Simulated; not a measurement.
# P4Ru (P2_1/c): S_P, q = 0, part 3 of 3

Aim: the structure, spin and electronic states of S_P in P4Ru (P2_1/c) with charge 0. The model is a cell of 40 host atoms with 1 P taken out and 1 S put in.

Plane-wave PAW DFT, PBEsol; relaxation and single points of a defect supercell.

So far. Step 3 (Single point on the relaxed structure): Under PBEsol at the zone centre alone, the highest filled state is spin up, spread over 33 of 40 atoms, and the lowest empty one, 0.10 eV above it, is spin down, spread over 33 of 40 atoms.

## 4. A variation

Level of this step: plane-wave PAW DFT, PBEsol; relaxation of a defect supercell at fixed charge, one choice changed.

The first relaxation is repeated from another random start, with a change in its input.

Contents of q0_M1.try0/input.yaml:

```yaml
crystal:
  lattice:
    - [-5.82470185, 4.6579834, 6.98691031]
    - [3.49999302, -4.6579834, 6.99059165]
    - [5.82470185, 4.6579834, -6.98691031]
  atoms:
    - { symbol: P, position: [0.03016616, 0.01976749, 0.7980737] }
    - { symbol: P, position: [0.03016616, 0.51976749, 0.2980737] }
[... 7 atom lines left out ...]
    - { symbol: P, position: [0.46983384, 0.98023251, 0.7019263] }
[... 1 atom line left out ...]
    - { symbol: P, position: [0.96983384, 0.98023251, 0.2019263] }
[... 3 atom lines left out ...]
    - { symbol: P, position: [0.72169379, 0.76976749, 0.73960134] }
[... 1 atom line left out ...]
    - { symbol: P, position: [0.13012767, 0.76726427, 0.98503912] }
[... 1 atom line left out ...]
    - { symbol: P, position: [0.63012767, 0.76726427, 0.48503912] }
[... 2 atom lines left out ...]
    - { symbol: P, position: [0.71777485, 0.48273573, 0.6128634] }
    - { symbol: P, position: [0.71777485, 0.98273573, 0.1128634] }
[... 2 atom lines left out ...]
    - { symbol: P, position: [0.86987233, 0.23273573, 0.01496088] }
    - { symbol: P, position: [0.86987233, 0.73273573, 0.51496088] }
[... 3 atom lines left out ...]
    - { symbol: P, position: [0.78222515, 0.51726427, 0.8871366] }
[... 3 atom lines left out ...]
    - { symbol: Ru, position: [0.5, 0.75, 0.75] }
    - { symbol: Ru, position: [0.0, 0.0, 0.0] }
[... 2 atom lines left out ...]
    - { symbol: Ru, position: [0.5, 0.5, 0.0] }
  supercell: [1, 1, 1]
  defects: [{ substitution: { at: 15, symbol: S } }]
basis:
  ecutwfc: 420
  xc_grid: 2
hamiltonian:
  xc: pbesol
kpoints:
  mp_grid: { grid: [1, 1, 1] }
magnetization:
  spin_polarized: true
  initial_magnetization: 1
scf:
  occupations: { method: fermi_dirac, width: 0.01 }
  max_iter: 100
output:
  forces: true
  charged_corrections:
    epsilon: [[18.16, 0.0, 0.5], [0.0, 19.61, 0.0], [0.5, 0.0, 18.25]]
    static_epsilon: [[23.64, 0.0, 0.68], [0.0, 24.71, 0.0], [0.68, 0.0, 21.72]]
    defect_position: [0.721182, 0.767819, 0.737443]
relax:
  f_tol: 0.01
  max_steps: 40
  random_displacement: { seed: 6743 }
```

Started as:

```
> dft run input.yaml --threads 2 --pin off --max-ram 3768MiB --backend cpu --events-out ev --progress --plain --runs-dir out
```

Numbers of over 12 decimals in the logs are rounded to 6 here.

Log:

```text
[...]
Crystal: 40 atoms, lattice volume = 607.143 Å³
Basis set: ecut = 420 eV, 11855 PW (Γ), exchange–correlation on 144×128×144 points (8 copies of the dense FFT grid, shifted against one another)
Bands: 185, of which v1, the nominal top of the filled ones, is band 145 counted from 1 (144 counted from 0)
Symmetry: 1 space group operations
k-points: 1
[...]
Starting moments: Σ|m| = 1 μB on 40 of 40 sites
[...]
SCF iter   1: F=—  HF=-70336.068505 eV  |F-HF|=—  |Δ(HF+E_count)|=         —  Δρ=3.31e-2 (↑3.31e-2 ↓3.28e-2)  dr2=2.19e1  dr2_m=3.28e-3  M=0.732 μB ∫|m|=0.733 μB  β_m=0.30  ethr=3.10e-3  ⟨swp⟩=9.0  Hψ=1878  notcnv=0
[...]
SCF iter  11: F=-70375.031647 eV  HF=-70375.031647 eV  |F-HF|=3.06e-8  |Δ(HF+E_count)|=   1.08e-7  Δρ=9.33e-7 (↑8.80e-7 ↓9.33e-7)  dr2=3.66e-8  dr2_m=1.24e-10  M=0.988 μB ∫|m|=1.144 μB  ethr=3.98e-11  ⟨swp⟩=1.0  Hψ=1044  notcnv=0
SCF 1 converged in 11 iterations: F = -70375.031647 eV  dr2 = 3.66e-8
[...]
relax step   1: F+E_penalty+E_count = -70375.03164666 eV  Δ(F+E_penalty+E_count) = +0.000e0 eV  max|allowed force component| = 1.752e0 eV/Å  Δτ_max = 0.0000 Å  (11 SCF iters, dr2 threshold 2.50e-6 eV, accepted)
[...]
relax step   2: F+E_penalty+E_count = -70376.02686958 eV  Δ(F+E_penalty+E_count) = -9.952e-1 eV  max|allowed force component| = 7.642e-1 eV/Å  Δτ_max = 0.1416 Å  (8 SCF iters, dr2 threshold 1.00e-4 eV, accepted)
[...]
relax step   5: F+E_penalty+E_count = -70376.35423356 eV  Δ(F+E_penalty+E_count) = -2.760e-3 eV  max|allowed force component| = 2.507e-2 eV/Å  Δτ_max = 0.0090 Å  (7 SCF iters, dr2 threshold 5.71e-7 eV, accepted)
[...]
relax step   6: F+E_penalty+E_count = -70376.35474763 eV  Δ(F+E_penalty+E_count) = -5.141e-4 eV  max|allowed force component| = 8.326e-3 eV/Å  Δτ_max = 0.0035 Å  (6 SCF iters, accepted)
NSCF: frozen V_eff on 1 k-points
[...]
SCF converged after 6 iterations
Magnetization: 0.9883 μB (144.9941 up, 144.0059 down)
Absolute magnetization: 1.1411 μB (∫|ρ↑−ρ↓|, with the PAW one-centre terms)
[...]
Per-site moments (μB) at R_I (Å): [(0.00680639, 0.898576), (0.00824804, 0.895317), (0.00831549, 0.897350), [... 37 left out ...]
Free energy (F): -70376.354748 eV
[...]
Internal energy: -70376.354029 eV  (E = F + TS)
E sigma→0 (E₀):  -70376.354388 eV
Entropy (-TS):   -0.000719 eV (-0.018 meV/atom)
Fermi energy:    12.522263 eV
[...]
--- Forces (eV/Å), atoms counted from 1 ---
  atom   1  P     -0.00415900    -0.00022792    -0.00220322
[...]
- { symbol: P, position: [0.277015, 0.228308, 0.260105] }
    - { symbol: P, position: [0.282082, 0.729605, 0.762213] }
    - { symbol: P, position: [0.779311, 0.230848, 0.764065] }
    - { symbol: P, position: [0.779798, 0.729351, 0.263808] }
[...]
- { symbol: S, position: [0.718568, 0.762656, 0.725785] }
[...]
- { symbol: Ru, position: [-0.001051, 0.250633, 0.748029] }
    - { symbol: Ru, position: [0.000340, 0.749699, 0.249072] }
    - { symbol: Ru, position: [0.500380, 0.252187, 0.251164] }
    - { symbol: Ru, position: [0.499189, 0.748720, 0.748911] }
    - { symbol: Ru, position: [0.001075, 0.000504, -0.000978] }
    - { symbol: Ru, position: [0.003150, 0.500694, 0.500341] }
    - { symbol: Ru, position: [0.500153, -0.001514, 0.499137] }
    - { symbol: Ru, position: [0.499423, 0.500033, -0.001473] }
--- Search for a lower minimum behind the relaxation: the rows below count on from the relaxation's ---
[...]
SCF 1 converged in 12 iterations: F = -70376.354748 eV  dr2 = 4.99e-9
iteration 12: the least curvature of the free energy that was read at this close is 0.670 (0.778 in the run's own bands): not negative
a single-point calculation of the run's input, under the relaxation's own `scf.mixing.negative_modes` where the relaxation goes by `scf.lower_state_search: light` itself or types `scf.max_iter`, was made at the relaxed geometry, from the atoms, in 12 SCF [...]
SCF converged after 6 iterations
Magnetization: 0.9883 μB (144.9941 up, 144.0059 down)
Absolute magnetization: 1.1411 μB (∫|ρ↑−ρ↓|, with the PAW one-centre terms)
[...]
Per-site moments (μB) at R_I (Å): [(0.00680639, 0.898576), (0.00824804, 0.895317), (0.00831549, 0.897350), [... 37 left out ...]
Free energy (F): -70376.354748 eV
[...]
Internal energy: -70376.354029 eV  (E = F + TS)
E sigma→0 (E₀):  -70376.354388 eV
Entropy (-TS):   -0.000719 eV (-0.018 meV/atom)
Fermi energy:    12.522263 eV
[...]
--- Forces (eV/Å), atoms counted from 1 ---
[...]
atom  37  Ru     0.00398688     0.00321431    -0.00391894
  atom  38  Ru    -0.00506327     0.00289260    -0.00042183
  atom  39  Ru     0.00344258     0.00187775    -0.00810473
  atom  40  Ru    -0.00097105    -0.00195961     0.00159051
  max |Σ_I F_I| component: 2.57e-5 eV/Å
--- Band table (eV) ---
  [... further k-points left out ...]
--- Relaxed structure (6 steps of the walk, 6 accepted, 0 SCFs on fresh bases) ---
  F+E_penalty+E_count = -70376.35474763 eV   max|allowed force component| = 8.326e-3 eV/Å
  atoms:
[...]
- { symbol: S, position: [0.718568, 0.762656, 0.725785] }
[...]
- { symbol: P, position: [0.287056, 0.015317, 0.886888] }
    - { symbol: P, position: [0.285078, 0.515176, 0.386789] }
    - { symbol: P, position: [0.785779, 0.014756, 0.388185] }
    - { symbol: P, position: [0.785930, 0.516848, 0.890491] }
[...]
- { symbol: Ru, position: [0.001075, 0.000504, -0.000978] }
    - { symbol: Ru, position: [0.003150, 0.500694, 0.500341] }
    - { symbol: Ru, position: [0.500153, -0.001514, 0.499137] }
    - { symbol: Ru, position: [0.499423, 0.500033, -0.001473] }
```

Elapsed: 2.4 min, on 2 threads of Arm Neoverse V2, shared host; peak memory 1 GiB; 4.3 min of CPU time.

The change under test: free moment. Keys that steer the run, such as step limits, occupations and the start, can differ too, as the input shows.

The steps of the relaxation:

```csv
step,energy less that of the first step (eV),largest force component (eV/Å)
1,0.0000,1.7517
2,-0.9952,0.7642
3,-1.3036,0.2145
4,-1.3198,0.0851
5,-1.3226,0.0251
6,-1.3231,0.0083
```

The atoms that moved most (Å, from the sites as typed, ahead of the random displacement, the mean shift of all atoms taken out):

```
atom      dx      dy      dz  length
 P20  -0.050  -0.078   0.033   0.098
 S16  -0.078  -0.040   0.017   0.090
 P28   0.016   0.059   0.007   0.061
 P21   0.020  -0.045  -0.008   0.050
 P27   0.035   0.034  -0.001   0.049
  P9   0.011  -0.034  -0.033   0.048
 P29  -0.028   0.036   0.014   0.047
  P8   0.017   0.032  -0.028   0.046
```

The relaxed structure:

```xyz
40
Lattice="-5.8247 4.6580 6.9869 3.5000 -4.6580 6.9906 5.8247 4.6580 -6.9869" Properties=species:S:1:pos:R:3 pbc="T T T"
P     4.5253    3.7885   -5.1850
P     3.3672   -0.8708    1.7931
P    -1.3004    3.7874    1.7831
P     3.3641    3.7798    1.7784
P     0.7006    1.4384    1.7142
P     5.3502    1.4658    1.7457
P     0.7192    6.1137    1.7203
P    -0.4528    1.4638    8.7038
P     0.1224    0.8526    5.2046
P     4.7956    0.8626    5.2182
P     0.1248    5.5224    5.2407
P    -1.0439    0.8591   12.1962
P     3.9509    3.1870   -1.7088
P     2.7824   -1.4639    5.2807
P    -1.8729    3.1980    5.2890
S     2.7113    3.1753    5.2810
P     2.9749    1.5806   -0.6102
P     7.6480    1.5880   -0.5966
P     2.9851    6.2409   -0.6058
P     1.7819    1.5371    6.4189
P     1.0900   -0.7591    4.1082
P     5.7521   -0.7495    4.1163
P     1.0493    3.9204    4.0964
P    -0.0642   -0.7477   11.1032
P     1.6682    3.0610    0.6110
P     0.5023   -1.5914    7.6196
P    -4.1388    3.0663    7.6069
P     0.5046    3.0909    7.6169
P     3.5475    5.3969   -4.0839
P     2.3955    0.7299    2.8907
P    -2.2642    5.3996    2.8811
P     2.4180    5.4013    2.8825
Ru    5.2404    2.3120   -3.4817
Ru    4.0727   -2.3303    3.5030
Ru   -0.5689    2.3260    3.5042
Ru    4.0751    2.3261    3.4892
Ru   -0.0102   -0.0019    0.0179
Ru    4.6484    0.0130    0.0263
Ru   -0.0112    4.6617   -0.0035
Ru   -1.1675   -0.0097    6.9952
```

With the change (free moment) the relaxation ends 0.000 eV above the first, level with it.

From the caveats of place-levels on the PBEsol run of this state at the zone centre alone, each cut to its opening words:

- charge 0 (1 μB): its only k-point is the zone centre, where a defect's energies can be off by tenths of an eV or more
- charge 0 (1 μB): its displacements don't fall off away from the defect: farther atoms stand 0.015 Å off the host's places
- charge 0 (1 μB): flagged: stability check not made

The relaxation ends 33 meV an atom lower than the displaced start, with a largest force component of 0.0083 eV/Å.

## 5. What came out

```json
{
  "charge": "0",
  "total moment": "1.00 μB, locked in the input",
  "energy gained in the first finished relaxation of this state as set up": "1.56 eV, from the randomly displaced start",
  "largest displacement from the ideal sites": "0.10 Å",
  "neighbours of S16": "P 2.17, P 2.20, Ru 2.40, Ru 2.40, P 3.11, P 3.12 Å",
  "move of S16 off its site": "0.09 Å",
  "highest filled state at the first k-point": "spin up, spread over 33 of 40 atoms",
  "lowest empty state at the first k-point": "0.10 eV above it, spin down, spread over 33 of 40 atoms"
}
```

In words: At charge 0 the cell relaxes by 1.56 eV from its start (a figure that depends in part on that start) in its first finished relaxation; after the last one (PBEsol) atoms stand up to 0.10 Å from the ideal sites; at the first k-point the highest filled state is spread over 33 of 40 atoms and the lowest empty one lies 0.10 eV above it. place-levels (PBEsol) holds charge 0 at 1 μB, and puts (+1/0) at 0.49 eV and (0/−1) at 0.55 eV above the valence top, with a gap of 0.69 eV. The energy fell by 1.559 eV from the randomly displaced start; against the sites as typed, P20 ends farthest off, by 0.10 Å, once the mean shift is taken out. Under PBEsol the spin or a carrier reads as spread out; as far as it is, those hyperfine couplings shrink as the cell grows and aren't those of a centre alone. With the change (free moment) the relaxation ends 0.000 eV above the first, level with it. What this leaves open: sampling at the zone centre alone can move energies of charged and open-shell states by tenths of an eV or more in cells of this size; PBEsol makes the gap too small and tends to spread out bound carriers; spin–orbit coupling, which can matter with heavy atoms, is left out.

[Logs are printed without paths, hosts, clocks, repeated set-up lines and the standing remarks that a program may print on its own settings, such as how far it seeks lower states.]

[Hosts, paths, dates, database ids (printed as entryN), source tags and the programs' standing remarks are cut or masked in the printed files.]

[A defect's name tells the site on which it was built; relaxed atoms can leave that site.]

[For some hosts the program warned that the k-mesh of the response run may be too coarse for force constants and the static dielectric constant; such warnings are not shown here.]
